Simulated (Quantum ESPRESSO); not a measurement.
# MnGe: parallel and opposed starts, part 2 of 2

Aim: find out which collinear order of MnGe costs least.

Quantum ESPRESSO 7.5; PBE; plane waves with GBRV 1.5 PBE potentials, no spin-orbit coupling.

So far: The structure; Run 1, typed as ferro ++++; Run 2, typed as antiferro ++−−.

**4. Run 3, typed as ferri +++−**

Input file pw.in:

```
&CONTROL
  calculation = 'scf'
  prefix = 'pwscf'
  outdir = './tmp'
  pseudo_dir = './pseudo'
  disk_io = 'nowf'
/
&SYSTEM
  ibrav = 0
  celldm(1) = 8
  nat = 8
  ntyp = 3
  ecutwfc = 40
  ecutrho = 280
  nbnd = 76
  occupations = 'smearing'
  smearing = 'fd'
  degauss = 0.00367493
  nspin = 2
  starting_magnetization(1) = 0.2333
  starting_magnetization(2) = -0.2333
  starting_magnetization(3) = 0
/
&ELECTRONS
  conv_thr = 1.6d-08
  electron_maxstep = 150
  mixing_beta = 0.3
/
ATOMIC_SPECIES
Mn1    54.9380 mn_pbe_v1.5.uspp.F.UPF
Mn2    54.9380 mn_pbe_v1.5.uspp.F.UPF
Ge     72.6300 ge_pbe_v1.4.uspp.F.UPF
CELL_PARAMETERS alat
   1.1161202151773    0.0000000000000    0.0000000000000
   0.0000000000000    1.1161202151773    0.0000000000000
   0.0000000000000    0.0000000000000    1.1161202151773
ATOMIC_POSITIONS crystal
Mn1     0.6371118200    0.1371118200    0.3628881800
Mn1     0.1371118200    0.3628881800    0.6371118200
Mn1     0.3628881800    0.6371118200    0.1371118200
Mn2     0.8628881800    0.8628881800    0.8628881800
Ge      0.3423633700    0.8423633700    0.6576366300
Ge      0.8423633700    0.6576366300    0.3423633700
Ge      0.6576366300    0.3423633700    0.8423633700
Ge      0.1576366300    0.1576366300    0.1576366300
K_POINTS automatic
8 8 8 0 0 0
```

The run is started by

```console
OMP_NUM_THREADS=1 mpirun -n 4 pw.x -nk 4 -in pw.in > pw.out
```

Log:

```text
     [... lines left out ...]
Program PWSCF v.7.5 starts
     [... lines left out ...]
     number of atoms/cell      =            8
     [... lines left out ...]
     number of electrons       =       116.00
     number of Kohn-Sham states=           76
     kinetic-energy cutoff     =      40.0000  Ry
     charge density cutoff     =     280.0000  Ry
     scf convergence threshold =      1.6E-08
     [... lines left out ...]
      3 Sym. Ops. (no inversion) found
     [... lines left out ...]
     number of k points=    90  Fermi-Dirac smearing, width (Ry)=  0.0037
     [... lines left out ...]
     iteration #121     ecut=    40.00 Ry     beta= 0.30
     [... lines left out ...]
[key lines of the parts left out:]
total energy              =   -1699.46163440 Ry
total magnetization       =     8.35 Bohr mag/cell
```

It took 41 min on 4 MPI ranks of Arm Neoverse V2, shared host; peak memory 1.2 GiB.

Residual by cycle:

cycle, log10 residual and a bar from the least value:
```
        1        1.4 ##############################
       12       -2.2 
       23       -0.1 ##################
       33       -1.5 ######
       44       -0.3 ################
       55       -0.8 ############
       66        0.1 ###################
       77       -1.1 #########
       88       -0.3 ################
       98        0.4 #####################
      109       -0.6 #############
      120        0.3 ####################
```

The run was cut off at its time limit.

After 120 cycles the residual stands at 1.8.

**5. Start 4: no spin polarisation**

Input file pw.in:

```
&CONTROL
  calculation = 'scf'
  prefix = 'pwscf'
  outdir = './tmp'
  pseudo_dir = './pseudo'
  disk_io = 'nowf'
/
&SYSTEM
  ibrav = 0
  celldm(1) = 8
  nat = 8
  ntyp = 2
  ecutwfc = 40
  ecutrho = 280
  nbnd = 72
  occupations = 'smearing'
  smearing = 'fd'
  degauss = 0.00367493
/
&ELECTRONS
  conv_thr = 1.6d-08
  electron_maxstep = 150
  mixing_beta = 0.3
/
ATOMIC_SPECIES
Mn     54.9380 mn_pbe_v1.5.uspp.F.UPF
Ge     72.6300 ge_pbe_v1.4.uspp.F.UPF
CELL_PARAMETERS alat
   1.1161202151773    0.0000000000000    0.0000000000000
   0.0000000000000    1.1161202151773    0.0000000000000
   0.0000000000000    0.0000000000000    1.1161202151773
ATOMIC_POSITIONS crystal
Mn      0.6371118200    0.1371118200    0.3628881800
Mn      0.1371118200    0.3628881800    0.6371118200
Mn      0.3628881800    0.6371118200    0.1371118200
Mn      0.8628881800    0.8628881800    0.8628881800
Ge      0.3423633700    0.8423633700    0.6576366300
Ge      0.8423633700    0.6576366300    0.3423633700
Ge      0.6576366300    0.3423633700    0.8423633700
Ge      0.1576366300    0.1576366300    0.1576366300
K_POINTS automatic
8 8 8 0 0 0
```

Log:

```text
     [... lines left out ...]
Program PWSCF v.7.5 starts
     [... lines left out ...]
     number of atoms/cell      =            8
     [... lines left out ...]
     number of electrons       =       116.00
     number of Kohn-Sham states=           72
     kinetic-energy cutoff     =      40.0000  Ry
     charge density cutoff     =     280.0000  Ry
     scf convergence threshold =      1.6E-08
     [... lines left out ...]
     12 Sym. Ops. (no inversion) found ( 9 have fractional translation)
     [... lines left out ...]
     number of k points=    45  Fermi-Dirac smearing, width (Ry)=  0.0037
     [... lines left out ...]
     iteration # 11     ecut=    40.00 Ry     beta= 0.30
     [... lines left out ...]
     the Fermi energy is    16.2291 ev
!    total energy              =   -1699.44875368 Ry
     estimated scf accuracy    <          3.6E-09 Ry
     smearing contrib. (-TS)   =      -0.00733601 Ry
     [... lines left out ...]
     convergence has been achieved in  11 iterations
```

The job ended after 50 s (4 MPI ranks; peak memory 0.63 GiB).

Read from the output:

| Property | Result |
| --- | --- |
| smearing term TS | 0.09981 eV |
| final state | non-magnetic (no spin polarisation) |

**6. An input with a fault**

One input was spoiled on purpose, to see how the program answers.

pw.in, as its differences from that of step 5:

```diff
@@ -9,8 +9,8 @@
   ibrav = 0
-  celldm(1) = 8
   nat = 8
   ntyp = 2
+  encut = 500
   ecutwfc = 40
   ecutrho = 280
-  nbnd = 72
+  nbnd = 79
   occupations = 'smearing'
@@ -18,2 +18,5 @@
   degauss = 0.00367493
+  nspin = 2
+  starting_magnetization(1) = 0.2333
+  starting_magnetization(2) = 0
 /
@@ -21,3 +24,3 @@
   conv_thr = 1.6d-08
-  electron_maxstep = 150
+  electron_maxstep = 100
   mixing_beta = 0.3
@@ -27,6 +30,6 @@
 Ge     72.6300 ge_pbe_v1.4.uspp.F.UPF
-CELL_PARAMETERS alat
-   1.1161202151773    0.0000000000000    0.0000000000000
-   0.0000000000000    1.1161202151773    0.0000000000000
-   0.0000000000000    0.0000000000000    1.1161202151773
+CELL_PARAMETERS angstrom
+   4.7250030600    0.0000000000    0.0000000000
+   0.0000000000    4.7250030600    0.0000000000
+   0.0000000000    0.0000000000    4.7250030600
 ATOMIC_POSITIONS crystal
```

Log:

```text
     [... lines left out ...]
Program PWSCF v.7.5 starts
     Error in routine  read_namelists (1):
      bad line in namelist &system: "  encut = 500" (error could be in the previous line)
 %%%%%%%%%%%%%%%%%%%%%%%%%%%%%%%%%%%%%%%%%%%%%%%%%%%%%%%%%%%%%%%%%%%%%%%%%%%%%%
     stopping ...
```

Run time: 0.47 s. Hardware: 4 MPI ranks; peak memory 0.05 GiB.

The input was rejected at the start.

The program's message: “read_namelists (1): bad line in namelist &system: " encut = 500" (error could be in the previous line)”

The fault put into the input: a keyword of another program.

**7. Energies of the orders**

An order is kept where moments of 0.15 μB or more survive with the typed signs; meshes match where a doubled cell samples the same k points as the first cell.

Orders:

| start | final state | typed order kept | energy over the lowest (meV a seeded atom) | largest site moment (μB) | net moment (μB a cell of the first run) | mesh matched | CPU time (s) |
| --- | --- | --- | --- | --- | --- | --- | --- |
| ferro ++++ | ferromagnetic | yes | 0 | 2.076 | 7.914 | yes | 443.3 |
| antiferro ++-- | antiferromagnetic | yes | 99.77 | 1.766 | 0.001145 | yes | 1942 |
| no spin polarisation | non-magnetic | - | 180.9 | 0 | 0 | yes | 200.5 |

**8. Outcome**

```yaml
lowest_state_found: ferromagnetic (from ferro ++++)
largest_site_moment: 2.08 μB
next_state_with_moments: antiferromagnetic, 99.8 meV a seeded atom higher
state_without_moments: 181 meV a seeded atom higher
```

**Reading.** Only these 3 starts were compared; other wavevectors, canted and longer-period orders were not. 1 further start did not converge.

[Logs and program files are shortened in this print: banners, set-up blocks, solver, clock and traceback lines can be left out without a mark of their own.]

[Logs are printed without paths, hosts, clocks, repeated set-up lines and the standing remarks that a program may print on its own settings, such as how far it seeks lower states.]

[Hosts, paths, dates, database ids (printed as entryN), source tags and the programs' standing remarks are cut or masked in the printed files.]

[Where a cell is said to come from a database of computed structures, the database is the Materials Project.]
